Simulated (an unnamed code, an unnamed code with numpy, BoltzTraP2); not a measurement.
# Strain and the band edges of KErS2, part 2 of 2

Aim: how do the band edges of KErS2 move and split under small strains? The cell was relaxed beforehand at this level; its volume lies 2.5 % under that of the starting entry.

unnamed code; DFT PBEsol+U, scalar-relativistic, plane waves, PAW.

So far. Step 5 (Strained cell: uniform, -0.5 %): The pressure is 0.76 GPa.

In doubt: a part-filled 4f shell, where there is one, can sit in one of many states (steps 8, 9), so energies may not be the lowest and differences between runs may mislead.

## 8. Strained cell: along z, +0.5 %

A stretch along z gives the potentials and stresses for that axis.

The cell differs from the one that the last finished run ended in (a 7.573 → 7.610 Å, b 7.573 → 7.610 Å, c 7.575 → 7.610 Å).

File input.yaml:

```yaml
crystal:
  lattice:
    - [1.9812517114, 1.1438762089, 7.2576704835]
    - [-1.9812517114, 1.1438762089, 7.2576704835]
    - [0.0, -2.2877524178, 7.2576704835]
  atoms:
    - { symbol: K, position: [1.0, 0.0, 0.0] }
    - { symbol: Er, position: [0.5, 0.5, 0.5], spin: 3.28 }
    - { symbol: S, position: [0.2337819365, 0.2337819365, 0.2337819365] }
    - { symbol: S, position: [0.7662180635, 0.7662180635, 0.7662180635] }
kpoints:
  mp_grid: { grid: [6, 6, 6] }
hamiltonian:
  xc: pbesol
  hubbard: { sites: [{ species: Er, l: f, u_eff: 6.0 }] }
scf:
  occupations: { method: gaussian, width: 0.01 }
  n_extra_bands: 7
output:
  forces: true
  stress: true
  eigenvalues: true
  populations: true
  eigenstates:
    kpoints: [[0.5, 0.0, 0.0], [0.0, 0.5, 0.0], [0.0, 0.0, 0.5], [0.0, 0.0, 0.0]]
  write_potential: true
  volumetric_format: npy
magnetization:
  spin_polarized: true
relax:
  adjacent_minimum: "off"
  f_tol: 0.002
  max_steps: 30
```

Run with:

```
dft run input.yaml --threads 2 --pin off --max-ram 5120MiB --backend cpu --events-out ev --progress --plain --runs-dir out
```

Numbers of over 12 decimals in the logs are rounded to 6 here.

Log:

```text
[...]
Crystal: 4 atoms, lattice volume = 98.689 Å³
Basis set: ecut = 420 eV, 1987 PW (Γ), FFT grids on a1−a2, a2, −a2+a3, exchange–correlation on 54×108×54 points (8 copies of the dense FFT grid, shifted against one another)
Bands: 29, of which v1, the nominal top of the filled ones, is band 22 counted from 1 (21 counted from 0)
[...]
- { symbol: Er, position: [0.5, 0.5, 0.5] }
    - { symbol: S, position: [0.233605, 0.233605, 0.233605] }
    - { symbol: S, position: [0.766395, 0.766395, 0.766395] }
--- Löwdin populations: 4 sites ---
  site symbol       q [e]    m [muB]
     0      K      8.2242     0.0010
     1     Er     21.7183     2.9698
     2      S      6.4466     0.0040
     3      S      6.4466     0.0040
  spilling = 0.003823 (of n_electrons = 43.000000)
[key lines of the parts left out:]
SCF converged after 2 iterations
Magnetization: 3.0000 μB (23.0000 up, 20.0000 down)
Free energy (F): -15265.931996 eV
Fermi energy:    7.766078 eV
P = ⅓ Tr σ = -0.2044 GPa (-2.044 kbar)
```

Run time: 14 s. Hardware: 2 threads of AMD EPYC 9R45, shared host; peak memory 0.64 GiB; 27 s of CPU time.

From the run's Fermi level; bands 1 to 43 are filled; both spin channels merged, filled and empty levels each in order. Levels at the listed points:

```
 k1   k2   k3  band 41 (eV)  band 42 (eV)  band 43 (eV)  band 44 (eV)  band 45 (eV)  band 46 (eV)
0.5    0    0        -2.093        -1.726        -1.673         0.826        0.9185        0.9435
  0  0.5    0        -2.093        -1.726        -1.673         0.826        0.9185        0.9435
  0    0  0.5        -2.093        -1.726        -1.673         0.826        0.9185        0.9435
  0    0    0       -0.8425       -0.8259       -0.8259         0.931         0.931        0.9891
```

## 9. Strained cell: along z, -0.5 %

The same strain reversed: the difference of the two runs gives the linear term.

The cell differs from the one that the last finished run ended in (a 7.610 → 7.541 Å, b 7.610 → 7.541 Å, c 7.610 → 7.541 Å, α 30.2 → 30.5°, β 30.2 → 30.5°, γ 30.2 → 30.5°).

input.yaml: that of step 8 with these lines changed.

```diff
@@ -2,5 +2,5 @@
   lattice:
-    - [1.9812517114, 1.1438762089, 7.2576704835]
-    - [-1.9812517114, 1.1438762089, 7.2576704835]
-    - [0.0, -2.2877524178, 7.2576704835]
+    - [1.9812517114, 1.1438762089, 7.1854548568]
+    - [-1.9812517114, 1.1438762089, 7.1854548568]
+    - [0.0, -2.2877524178, 7.1854548568]
   atoms:
```

Log:

```text
[...]
Crystal: 4 atoms, lattice volume = 97.707 Å³
Basis set: ecut = 420 eV, 1951 PW (Γ), FFT grids on a1−a2, a2, −a2+a3, exchange–correlation on 54×108×54 points (8 copies of the dense FFT grid, shifted against one another)
Bands: 29, of which v1, the nominal top of the filled ones, is band 22 counted from 1 (21 counted from 0)
[...]
- { symbol: Er, position: [0.5, 0.5, 0.5] }
    - { symbol: S, position: [0.233944, 0.233944, 0.233944] }
    - { symbol: S, position: [0.766056, 0.766056, 0.766056] }
--- Löwdin populations: 4 sites ---
  site symbol       q [e]    m [muB]
     0      K      8.2244     0.0010
     1     Er     21.7234     2.9690
     2      S      6.4439     0.0044
     3      S      6.4439     0.0044
  spilling = 0.003824 (of n_electrons = 43.000000)
[key lines of the parts left out:]
SCF converged after 2 iterations
Magnetization: 3.0000 μB (23.0000 up, 20.0000 down)
Free energy (F): -15265.932023 eV
Fermi energy:    7.868047 eV
P = ⅓ Tr σ = 0.2356 GPa (2.356 kbar)
```

It took 15 s on 2 threads; peak memory 0.64 GiB.

From the run's Fermi level; bands 1 to 43 are filled; both spin channels merged, filled and empty levels each in order. Levels at the listed points:

```
 k1   k2   k3  band 41 (eV)  band 42 (eV)  band 43 (eV)  band 44 (eV)  band 45 (eV)  band 46 (eV)
0.5    0    0        -2.097        -1.748        -1.693        0.8357        0.9297        0.9552
  0  0.5    0        -2.097        -1.748        -1.693        0.8357        0.9297        0.9552
  0    0  0.5        -2.097        -1.748        -1.693        0.8357        0.9297        0.9552
  0    0    0       -0.8526       -0.8357       -0.8357        0.9427        0.9427         1.004
```

## 10. Deformation potentials

Levels of different cells share no zero. Differences between bands need none; single edges are taken against no reference.

This step: DFT PBEsol+U, scalar-relativistic, plane waves, PAW (unnamed code with numpy post-processing).

This step gave:

```yaml
modulus_for_uniform_scaling_voigt: 48 GPa
longitudinal_constants: 99, 99, 79.7 GPa, along x, y and z of the run's Cartesian frame, ions relaxed
bulk_modulus: 47.6 GPa
volume_deformation_potential_of_the_gap: -1.546 eV, dE_gap/dlnV
```

Central differences at +-0.005; hydro per unit volume strain; mean over a degenerate set; potential at the nuclei: smooth potential under a Gaussian of 0.2 Å, mean over atoms; neither reference gives absolute potentials; axial rows are left out, since a level close to the edge can cross it under strain. Deformation, by row:

```
strain        band  point  kx (Å⁻¹)  ky (Å⁻¹)  kz (Å⁻¹)  dE/d(strain), from the electrostatic potential at the nuclei (eV)  the same from the deepest semicore band (eV)  lowest branch less the mean (eV)  highest branch less the mean (eV)
 hydro  conduction      L    -0.793    -0.458    -0.145                                                                  -                                             -                                 -                                  -
 hydro     valence      Γ         0         0         0                                                                  -                                             -                                 -                                  -
```

One per cent more volume, by uniform scaling, moves the gap of 1.64 eV by -15 meV.

## 11. What came out

| Property | Result |
| --- | --- |
| modulus for uniform scaling (Voigt) | 48 GPa |
| longitudinal constants | 99, 99, 79.7 GPa, along x, y and z of the run's Cartesian frame, ions relaxed |
| bulk modulus | 47.6 GPa |
| volume deformation potential of the gap | -1.546 eV, dE_gap/dlnV |

What this shows: The gap changes by -1.55 eV per unit of uniform volume strain; no pressure coefficient is given, since the simple scheme used here fails for monoclinic and triclinic cells, for very soft cells and where levels near the edge can cross. Uniform shrinking of the cell opens the gap. Differences between bands need no reference. Shifts of a single edge depend on the reference, and the one used here is not absolute. Spin–orbit coupling is left out, which can shift and split bands of the heavier elements. The cell carries a net moment that comes from the starting order; the ground state may order otherwise, with other bands. With a net moment the two band edges can belong to opposite spins, so this gap need not be an optical one.

[Launcher and loader lines and one remark on files are left out of these logs.]

[Logs are printed without paths, hosts, clocks, repeated set-up lines and the standing remarks that a program may print on its own settings, such as how far it seeks lower states.]

[Hosts, paths, dates, database ids (printed as entryN), source tags and the programs' standing remarks are cut or masked in the printed files.]
